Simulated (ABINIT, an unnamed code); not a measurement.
# W (Tungsten): phonons and their coupling to the electrons

Wanted: the coupling constant λ of W (Tungsten) at ambient pressure.

Main program and level: ABINIT 10.8.3; DFT PBE, scalar-relativistic, plane waves, PseudoDojo norm-conserving pseudopotentials.

Most raw output is cut from this account.

## (1) Set-up

The structure is cubic, space group Im-3m (No. 229). Conventional cell: a = 3.165 Å, b = 3.165 Å, c = 3.165 Å, α = 90.00°, β = 90.00°, γ = 90.00°. Nearest to W lie 8 W at 2.74 Å.

## (2) A first look

A first run with smearing and empty bands tells whether the crystal has a gap, which decides between fixed occupations and smearing later on.

The input, probe.abi:

```
# ground state
tolvrs 1.0d-08
prtden 1
prtwf 1

# basis, mesh and filling
ecut 31.0
ngkpt 8 8 8
nshiftk 1
shiftk 0.0 0.0 0.0
istwfk *1
occopt 7
tsmear 0.005
nband 13
nstep 100
diemac 9.0
prtebands 0
prtgsr 0

# cell and atoms
acell 5.179176047 5.179176047 5.179176047
rprim 
    -0.5773502692 0.5773502692 0.5773502692
    0.5773502692 -0.5773502692 0.5773502692
    0.5773502692 0.5773502692 -0.5773502692
ntypat 1
znucl 74
natom 1
typat 1
xred 
    0.0 0.0 0.0
pp_dirpath "./pseudo"
pseudos "W.upf"
```

Run with:

```
OMP_NUM_THREADS=1 mpirun -n 4 abinit probe.abi > probe.log
```

The job ended after 3.9 s (4 MPI ranks of Intel Xeon Platinum 8375C at 2.90GHz (Ice Lake), shared host; 15 s of CPU time).

This step gave:

| Quantity | Value |
| --- | --- |
| volume per atom | 15.85 Å³ |
| pressure | 5.945 GPa |
| gap on the k-mesh | 0 eV |

No gap opens on this mesh, so smearing is kept; the printed pressure holds the stress of the finite basis too.

## (3) Relaxation

The harmonic expansion needs vanishing forces, and a free crystal bears no stress, so cell and atoms are brought to rest. Stress is more sensitive to the basis than forces are: the last 3 Ha under the cutoff are smoothed with ecutsm, and the cutoff is raised above that of the later runs.

The input, relax.abi:

```
# relaxation
ionmov 2
optcell 2
dilatmx 1.08
ntime 40
tolmxf 1.0d-05
tolvrs 1.0d-14
prtwf 0
prtden 0
chksymtnons 0

# basis, mesh and filling
ecut 39.0
ecutsm 3.0
ngkpt 12 12 12
nshiftk 1
shiftk 0.0 0.0 0.0
istwfk *1
occopt 7
tsmear 0.01
nband 13
nstep 100
diemac 1000000.0
prtebands 0
prtgsr 0

# cell and atoms
acell 5.179176047 5.179176047 5.179176047
rprim 
    -0.5773502692 0.5773502692 0.5773502692
    0.5773502692 -0.5773502692 0.5773502692
    0.5773502692 0.5773502692 -0.5773502692
ntypat 1
znucl 74
natom 1
typat 1
xred 
    0.0 0.0 0.0
pp_dirpath "./pseudo"
pseudos "W.upf"
```

Run with:

```
OMP_NUM_THREADS=1 mpirun -n 4 abinit relax.abi > relax.log
```

It took 29 s on 4 MPI ranks; 1.9 min of CPU time.

Relaxation path:

```tsv
step	energy less that of the first step (eV)	largest force (eV/Å)	volume (Å³)
1	0.0000	0.0000	15.85
2	-0.0052	0.0000	16.13
3	-0.0053	0.0000	16.14
4	-0.0053	0.0000	16.14
```

```tsv
conventional cell, symmetrised	before	after	change
a (Å)	3.165	3.184	+0.6 %
b (Å)	3.165	3.184	+0.6 %
c (Å)	3.165	3.184	+0.6 %
volume (Å³/atom)	15.85	16.14	+1.9 %
```

The relaxed structure:

```xyz
1
Lattice="-1.5921 1.5921 1.5921 1.5921 -1.5921 1.5921 1.5921 1.5921 -1.5921" Properties=species:S:1:pos:R:3 pbc="T T T"
W     0.0000    0.0000    0.0000
```

This step gave:

| Property | Result |
| --- | --- |
| volume per atom | 16.14 Å³ |
| pressure | 5.67e-6 GPa |

The volume changes by +1.9 % in this run and stands +1.9 % from the first cell.

## (4) Self-consistent run for the response

The response is built on these wavefunctions, so the potential is converged far more tightly than an energy would need. Smearing stays on, as the first look found no gap above 0.3 eV.

The input, gs.abi:

```
# ground state
tolvrs 1.0d-16
prtden 1
prtwf 1

# basis, mesh and filling
ecut 31.0
ngkpt 12 12 12
nshiftk 1
shiftk 0.0 0.0 0.0
istwfk *1
occopt 7
tsmear 0.01
nband 13
nstep 100
diemac 1000000.0
prtebands 0
prtgsr 0

# cell and atoms
acell 5.211158293 5.211158293 5.211158293
rprim 
    -0.5773502692 0.5773502692 0.5773502692
    0.5773502692 -0.5773502692 0.5773502692
    0.5773502692 0.5773502692 -0.5773502692
ntypat 1
znucl 74
natom 1
typat 1
xred 
    0.0 0.0 0.0
pp_dirpath "./pseudo"
pseudos "W.upf"
```

Run with:

```
OMP_NUM_THREADS=1 mpirun -n 4 abinit gs.abi > gs.log
```

Wall time 8.8 s (4 MPI ranks).

This step gave:

```
pressure : -0.2268 GPa
```

The cell stands at -0.23 GPa: the relaxation ran with a smoothed and higher cutoff, and the difference is a stress of the finite basis.

## (5) Zone-centre response

At q = 0 one unit cell holds all displacements. The response is solved for single atoms along the cell's directions, and symmetry skips those that follow from others. The crystal is treated as a metal, which screens a static field, so no field response is asked.

The input, dfpt_gamma.abi:

```

# common to the responses
getwfk_filepath "gso_WFK"
kptopt 2
nqpt 1
qpt 0.0 0.0 0.0
asr 0
chneut 0

# displacements
rfphon 1
rfatpol 1 1
rfdir 1 1 1
tolvrs 1.0d-10
prtwf 0
prtpot 1

# basis, mesh and filling
ecut 31.0
ngkpt 12 12 12
nshiftk 1
shiftk 0.0 0.0 0.0
istwfk *1
occopt 7
tsmear 0.01
nband 13
nstep 100
diemac 1000000.0
prtebands 0
prtgsr 0

# cell and atoms
acell 5.211158293 5.211158293 5.211158293
rprim 
    -0.5773502692 0.5773502692 0.5773502692
    0.5773502692 -0.5773502692 0.5773502692
    0.5773502692 0.5773502692 -0.5773502692
ntypat 1
znucl 74
natom 1
typat 1
xred 
    0.0 0.0 0.0
pp_dirpath "./pseudo"
pseudos "W.upf"
```

Run with:

```
OMP_NUM_THREADS=1 mpirun -n 4 abinit dfpt_gamma.abi > dfpt_gamma.log
```

The job ended after 20 s (4 MPI ranks; 78 s of CPU time).

With one atom there are acoustic modes alone, which should vanish; they come out at 1.12 cm⁻¹ in size, the error that the sum rule removes later.

## (6) Phonons on a q mesh

Linear response treats each wavevector of the 4×4×4 mesh in the unit cell; the first-order potentials are kept for the electron-phonon matrix elements.

The input, dfpt_q.abi:

```
ndtset 7

# wavevectors
qpt1 0.25 0.0 0.0
qpt2 0.5 0.0 0.0
qpt3 0.25 0.25 0.0
qpt4 0.25 0.25 0.25
qpt5 -0.25 0.25 0.25
qpt6 0.5 0.5 0.25
qpt7 0.5 0.5 0.5

# displacements
getwfk_filepath "gso_WFK"
getwfq_filepath "gso_WFK"
kptopt 3
nqpt 1
rfphon 1
rfatpol 1 1
rfdir 1 1 1
tolvrs 1.0d-10
prtwf 0
prtpot 1

# basis, mesh and filling
ecut 31.0
ngkpt 12 12 12
nshiftk 1
shiftk 0.0 0.0 0.0
istwfk *1
occopt 7
tsmear 0.01
nband 13
nstep 100
diemac 1000000.0
prtebands 0
prtgsr 0

# cell and atoms
acell 5.211158293 5.211158293 5.211158293
rprim 
    -0.5773502692 0.5773502692 0.5773502692
    0.5773502692 -0.5773502692 0.5773502692
    0.5773502692 0.5773502692 -0.5773502692
ntypat 1
znucl 74
natom 1
typat 1
xred 
    0.0 0.0 0.0
pp_dirpath "./pseudo"
pseudos "W.upf"
```

Run with:

```
OMP_NUM_THREADS=1 mpirun -n 4 abinit dfpt_q.abi > dfpt_q.log
```

Elapsed: 23 min, on 4 MPI ranks.

Read from the output:

```yaml
lowest_mode_on_the_q_mesh_acoustic_ones_at_the_zone_centre_apart: 98.06 cm⁻¹
```

Frequencies (cm⁻¹) before the sum rule at the irreducible wavevectors but Γ, which is solved apart; negative means imaginary. Frequencies by wavevector:

```tsv
q (fractions)	star	mode 1	mode 2	mode 3
0.25 0 0	12	98.06	98.64	159.3
0.5 0 0	6	124.8	147	216.5
0.25 0.25 0	24	146.8	164.2	192.4
0.25 0.25 0.25	2	174	174	174
-0.25 0.25 0.25	6	127.4	127.4	196.2
0.5 0.5 0.25	12	150.2	183.1	198.7
0.5 0.5 0.5	1	176.2	176.2	176.2
```

## (7) Interpolated phonon bands

anaddb transforms the dynamical matrices to force constants and back along the path; points of the mesh come back as solved, but for the sum rule and, in polar crystals, the LO-TO term at Γ; the rest is interpolation.

The input, anaddb.abi:

```
ddb_filepath "all_DDB"
output_file "anaddb.abo"
outdata_prefix "anaddb"
ifcflag 1
ngqpt 4 4 4
nqshft 1
q1shft 0.0 0.0 0.0
asr 1
chneut 0
dipdip 0
dipquad 0
quadquad 0
enunit 0
eivec 0
nph1l 62
qph1l 
    0.0 0.0 0.0 1.0
    0.05 -0.05 0.05 1.0
    0.1 -0.1 0.1 1.0
    0.15 -0.15 0.15 1.0
    0.2 -0.2 0.2 1.0
    0.25 -0.25 0.25 1.0
    0.3 -0.3 0.3 1.0
    0.35 -0.35 0.35 1.0
    0.4 -0.4 0.4 1.0
    0.45 -0.45 0.45 1.0
    0.5 -0.5 0.5 1.0
    0.45 -0.45 0.5 1.0
    0.4 -0.4 0.5 1.0
    0.35 -0.35 0.5 1.0
    0.3 -0.3 0.5 1.0
    0.25 -0.25 0.5 1.0
    0.2 -0.2 0.5 1.0
    0.15 -0.15 0.5 1.0
    0.1 -0.1 0.5 1.0
    0.05 -0.05 0.5 1.0
    0.0 0.0 0.5 1.0
    0.0 0.0 0.45 1.0
    0.0 0.0 0.4 1.0
    0.0 0.0 0.35 1.0
    0.0 0.0 0.3 1.0
    0.0 0.0 0.25 1.0
    0.0 0.0 0.2 1.0
    0.0 0.0 0.15 1.0
    0.0 0.0 0.1 1.0
    0.0 0.0 0.05 1.0
    0.0 0.0 0.0 1.0
    0.025 0.025 0.025 1.0
    0.05 0.05 0.05 1.0
    0.075 0.075 0.075 1.0
    0.1 0.1 0.1 1.0
    0.125 0.125 0.125 1.0
    0.15 0.15 0.15 1.0
    0.175 0.175 0.175 1.0
    0.2 0.2 0.2 1.0
    0.225 0.225 0.225 1.0
    0.25 0.25 0.25 1.0
    0.275 0.175 0.275 1.0
    0.3 0.1 0.3 1.0
    0.325 0.025 0.325 1.0
    0.35 -0.05 0.35 1.0
    0.375 -0.125 0.375 1.0
    0.4 -0.2 0.4 1.0
    0.425 -0.275 0.425 1.0
    0.45 -0.35 0.45 1.0
    0.475 -0.425 0.475 1.0
    0.5 -0.5 0.5 1.0
    0.25 0.25 0.25 1.0
    0.225 0.225 0.275 1.0
    0.2 0.2 0.3 1.0
    0.175 0.175 0.325 1.0
    0.15 0.15 0.35 1.0
    0.125 0.125 0.375 1.0
    0.1 0.1 0.4 1.0
    0.075 0.075 0.425 1.0
    0.05 0.05 0.45 1.0
    0.025 0.025 0.475 1.0
    0.0 0.0 0.5 1.0
```

The input, mrgddb.in:

```
all_DDB
merged
8
dfpt_gammao_DDB
dfpt_qo_DS1_DDB
dfpt_qo_DS2_DDB
dfpt_qo_DS3_DDB
dfpt_qo_DS4_DDB
dfpt_qo_DS5_DDB
dfpt_qo_DS6_DDB
dfpt_qo_DS7_DDB
```

Run with:

```
mrgddb < mrgddb.in > mrgddb.log
OMP_NUM_THREADS=1 anaddb anaddb.abi > anaddb.log
```

The job ended after 0.67 s (1 thread).

Numbers from this step:

* lowest frequency on the path: 0 cm⁻¹

Anaddb. The phonon branches at the labelled points (cm⁻¹):

```tsv
point	branch 1	branch 2	branch 3
Γ	0	0	0
halfway	127	127	196
H	176	176	176
halfway	150	183	199
N	125	147	216
halfway	98	99	159
Γ	0	0	0
halfway	128	128	166
P	174	174	174
halfway	168	186	186
H	176	176	176
jump to P	174	174	174
halfway	158	158	198
N	125	147	216
```

All branches are real along the path.

## (8) Sums over the zone

Sums over the zone need many more wavevectors than were solved, so the interpolation is sampled on a dense mesh.

The input, anaddb.abi:

```
ddb_filepath "all_DDB"
output_file "anaddb.abo"
outdata_prefix "anaddb"
ifcflag 1
ngqpt 4 4 4
nqshft 1
q1shft 0.0 0.0 0.0
asr 1
chneut 0
dipdip 0
dipquad 0
quadquad 0
prtdos 2
ng2qpt 20 20 20
dosdeltae 4.5563e-06
ntemper 11
temperinc 100.0
tempermin 0.0
```

Run with:

```
OMP_NUM_THREADS=1 anaddb anaddb.abi > anaddb.log
```

It took 0.81 s on 1 thread.

Read from the output:

* share of modes beyond 3i cm⁻¹ on the dense interpolated mesh: 0
* zero-point energy per atom: 29.12 meV
* heat capacity at 300 K: 23.75 J/(mol atoms K)
* vibrational entropy at 300 K: 33.44 J/(mol atoms K)

Tetrahedra. Table of phonon density of states by wavenumber; read off at these points:

wavenumber (cm⁻¹), phonon density of states (1/cm⁻¹/cell) and a bar:
```
      0.0     0.0000 
      5.0     0.0000 
     10.0     0.0000 
     15.0     0.0001 
     20.0     0.0001 
     25.0     0.0003 
     30.0     0.0004 
     35.0     0.0005 
     40.0     0.0008 #
     45.0     0.0010 #
     50.0     0.0012 #
     55.0     0.0015 #
     60.0     0.0018 #
     65.0     0.0022 ##
     70.0     0.0027 ##
     75.0     0.0031 ##
     80.0     0.0037 ###
     85.0     0.0043 ###
     90.0     0.0051 ####
     95.0     0.0060 ####
    100.0     0.0069 #####
    105.0     0.0083 ######
    110.0     0.0098 #######
    115.0     0.0118 #########
    120.0     0.0148 ###########
    125.0     0.0208 ###############
    130.0     0.0247 ##################
    135.0     0.0266 ###################
    140.0     0.0290 #####################
    145.0     0.0325 ########################
    150.0     0.0376 ############################
    155.0     0.0394 #############################
    158.0     0.0410 ##############################
    160.0     0.0385 ############################
    165.0     0.0319 #######################
    170.0     0.0291 #####################
    175.0     0.0258 ###################
    180.0     0.0225 ################
    185.0     0.0179 #############
    190.0     0.0234 #################
    195.0     0.0294 ######################
    200.0     0.0329 ########################
    204.0     0.0358 ##########################
    205.0     0.0352 ##########################
    210.0     0.0145 ###########
    215.0     0.0040 ###
    220.0     0.0000
```

Harmonic thermodynamic functions per atom, summed over the density of states scaled to three modes an atom; melting is ignored. Thermodynamic functions:

```tsv
T (K)	F_vib (meV/atom)	S (J/mol-atom/K)	C_V (J/mol-atom/K)
0	29.12	0	0
50	28.85	2.234	6.381
100	25.69	10.24	16.56
200	7.43	24.06	22.38
300	-22.65	33.44	23.75
400	-61.05	40.36	24.27
500	-105.8	45.8	24.51
600	-155.7	50.28	24.64
700	-209.8	54.09	24.72
800	-267.6	57.39	24.77
900	-328.6	60.31	24.81
1000	-392.5	62.92	24.83
```

At 300 K the heat capacity has reached 95 % of the Dulong-Petit value.

## (9) Levels on a dense mesh

The coupling is a sum over pairs of states at the Fermi level and needs a much denser mesh than the density does.

The input, nscf.abi:

```
# bands on a dense mesh
iscf -2
getden_filepath "gso_DEN"
tolwfr 1.0d-16
nbdbuf 2
prtwf 1

# basis, mesh and filling
ecut 31.0
ngkpt 24 24 24
nshiftk 1
shiftk 0.0 0.0 0.0
istwfk *1
occopt 7
tsmear 0.01
nband 13
nstep 100
diemac 1000000.0
prtebands 0
prtgsr 0

# cell and atoms
acell 5.211158293 5.211158293 5.211158293
rprim 
    -0.5773502692 0.5773502692 0.5773502692
    0.5773502692 -0.5773502692 0.5773502692
    0.5773502692 0.5773502692 -0.5773502692
ntypat 1
znucl 74
natom 1
typat 1
xred 
    0.0 0.0 0.0
pp_dirpath "./pseudo"
pseudos "W.upf"
```

Run with:

```
OMP_NUM_THREADS=1 mpirun -n 4 abinit nscf.abi > nscf.log
```

The job ended after 29 s (4 MPI ranks).

## (10) Electron-phonon sums

The double-delta sum over the Fermi surface is done by tetrahedra, which need no width.

The input, eph.abi:

```
# electron-phonon driver
optdriver 7
eph_task 1
getwfk_filepath "nscfo_WFK"
getddb_filepath "all_DDB"
getdvdb_filepath "all_DVDB"
ddb_ngqpt 4 4 4
eph_intmeth 2
eph_fsewin 0.15
symdynmat 0
dipdip 0
dipquad 0
quadquad 0
ph_ngqpt 12 12 12
ph_nqshift 1
ph_qshift 0.0 0.0 0.0
ph_intmeth 1
ph_smear 3.0 meV
ph_ndivsm 8
ph_nqpath 6
ph_qpath 
    0.0 0.0 0.0
    0.5 -0.5 0.5
    0.0 0.0 0.5
    0.0 0.0 0.0
    0.25 0.25 0.25
    0.5 -0.5 0.5
prtphdos 0

# basis, mesh and filling
ecut 31.0
ngkpt 24 24 24
nshiftk 1
shiftk 0.0 0.0 0.0
istwfk *1
occopt 7
tsmear 0.01
nband 13
nstep 100
diemac 1000000.0
prtebands 0
prtgsr 0

# cell and atoms
acell 5.211158293 5.211158293 5.211158293
rprim 
    -0.5773502692 0.5773502692 0.5773502692
    0.5773502692 -0.5773502692 0.5773502692
    0.5773502692 0.5773502692 -0.5773502692
ntypat 1
znucl 74
natom 1
typat 1
xred 
    0.0 0.0 0.0
pp_dirpath "./pseudo"
pseudos "W.upf"
```

Run with:

```
mrgdv merge all_DVDB dfpt_gammao_POT1 dfpt_qo_DS1_POT1 dfpt_qo_DS1_POT2 dfpt_qo_DS2_POT1 dfpt_qo_DS2_POT2 dfpt_qo_DS3_POT1 dfpt_qo_DS3_POT3 dfpt_qo_DS4_POT1 dfpt_qo_DS5_POT1 dfpt_qo_DS6_POT1 dfpt_qo_DS6_POT3 dfpt_qo_DS7_POT1
OMP_NUM_THREADS=1 mpirun -n 4 abinit eph.abi > eph.log
```

Elapsed: 83 s, on 4 MPI ranks.

Read from the output:

```
electron-phonon coupling constant                   : 0.2643
density of states at the Fermi level                : 0.3961 states/eV/cell
logarithmic mean frequency weighted by the coupling : 212.2 K
```

Couplings of single modes at the solved wavevectors; frequencies and widths converted from Hartree. Mode couplings:

```tsv
q (fractions)	mode	frequency (cm⁻¹)	lambda	linewidth (GHz)
0.25 0 0	1	98.1	0.0957	4.26
0.25 0 0	2	98.6	0.0684	3.08
0.25 0 0	3	159.3	0.1757	20.62
0.5 0 0	1	124.8	0.3632	26.16
0.5 0 0	2	147	0.035	3.5
0.5 0 0	3	216.5	0.2859	61.99
0.25 0.25 0	1	146.8	0.0423	4.21
0.25 0.25 0	2	164.2	0.0203	2.53
0.25 0.25 0	3	192.4	0.0117	2
0.25 0.25 0.25	1	174	0.0481	6.74
0.25 0.25 0.25	2	174	0.0481	6.74
0.25 0.25 0.25	3	174	0.0481	6.74
-0.25 0.25 0.25	1	127.4	0.2022	15.19
-0.25 0.25 0.25	2	127.4	0.2022	15.19
-0.25 0.25 0.25	3	196.2	0.211	37.59
0.5 0.5 0.25	1	150.2	0.1964	20.49
0.5 0.5 0.25	2	183.1	0.0237	3.68
0.5 0.5 0.25	3	198.7	0.0057	1.05
0.5 0.5 0.5	1	176.2	0.0814	11.69
0.5 0.5 0.5	2	176.2	0.0814	11.69
0.5 0.5 0.5	3	176.2	0.0933	13.4
```

ω_log is not in the output file: it is worked out here from the mode couplings with the weights of the stars. The run also writes an interpolated α²F; it is smeared by 3 meV, which distorts soft spectra, and is not used here.

λ sums to 0.26 on the q mesh, where the acoustic modes at Γ count as zero; the strongest single coupling, 0.36, is that of mode 1 at q = (0.5 0 0) (the Gaussian sums give totals of 0.24 and 0.38).

## (11) Electron-phonon sums

The same sum with Gaussians of 0.14 eV shows how far λ hangs on the way of summing.

Edit eph.abi of step 10 so:

```diff
@@ -7,3 +7,4 @@
 ddb_ngqpt 4 4 4
-eph_intmeth 2
+eph_intmeth 1
+eph_fsmear 0.005
 eph_fsewin 0.15
```

Run with:

```
OMP_NUM_THREADS=1 mpirun -n 4 abinit eph.abi > eph.log
```

Run time: 4.5 min. Hardware: 4 MPI ranks.

This step gave:

```
electron-phonon coupling constant                   : 0.2405
logarithmic mean frequency weighted by the coupling : 215.5 K
```

Couplings of single modes at the solved wavevectors; frequencies and widths converted from Hartree. Mode couplings:

```tsv
q (fractions)	mode	frequency (cm⁻¹)	lambda	linewidth (GHz)
0.25 0 0	1	98.1	0.0313	1.39
0.25 0 0	2	98.6	0.0758	3.41
0.25 0 0	3	159.3	0.0739	8.68
0.5 0 0	1	124.8	0.3883	27.96
0.5 0 0	2	147	0.0509	5.09
0.5 0 0	3	216.5	0.1703	36.92
0.25 0.25 0	1	146.8	0.0482	4.81
0.25 0.25 0	2	164.2	0.0255	3.18
0.25 0.25 0	3	192.4	0.035	5.99
0.25 0.25 0.25	1	174	0.0527	7.38
0.25 0.25 0.25	2	174	0.0527	7.38
0.25 0.25 0.25	3	174	0.0527	7.38
-0.25 0.25 0.25	1	127.4	0.1761	13.23
-0.25 0.25 0.25	2	127.4	0.1761	13.23
-0.25 0.25 0.25	3	196.2	0.1857	33.08
0.5 0.5 0.25	1	150.2	0.1683	17.56
0.5 0.5 0.25	2	183.1	0.0761	11.8
0.5 0.5 0.25	3	198.7	0.0156	2.84
0.5 0.5 0.5	1	176.2	0.097	13.93
0.5 0.5 0.5	2	176.2	0.097	13.93
0.5 0.5 0.5	3	176.2	0.097	13.93
```

ω_log is not in the output file: it is worked out here from the mode couplings with the weights of the stars. The run also writes an interpolated α²F; it is smeared by 3 meV, which distorts soft spectra, and is not used here.

λ sums to 0.24 on the q mesh, where the acoustic modes at Γ count as zero, against 0.26 by tetrahedra; the strongest single coupling, 0.39, is that of mode 1 at q = (0.5 0 0).

## (12) Coupling on the Fermi surface

The same sum with Gaussians of 0.27 eV shows how far λ hangs on the way of summing.

Edit eph.abi of step 11 so:

```diff
@@ -8,3 +8,3 @@
 eph_intmeth 1
-eph_fsmear 0.005
+eph_fsmear 0.01
 eph_fsewin 0.15
```

The job ended after 4.5 min (4 MPI ranks).

Read from the output:

```
electron-phonon coupling constant                   : 0.3833
logarithmic mean frequency weighted by the coupling : 212.3 K
```

(Part 1 of 2 ends here.)

[Host names and launcher messages were left out of these logs when they were recorded.]

[Logs are printed without paths, hosts, clocks, repeated set-up lines and the standing remarks that a program may print on its own settings, such as how far it seeks lower states.]

[Hosts, paths, dates, database ids (printed as entryN), source tags and the programs' standing remarks are cut or masked in the printed files.]
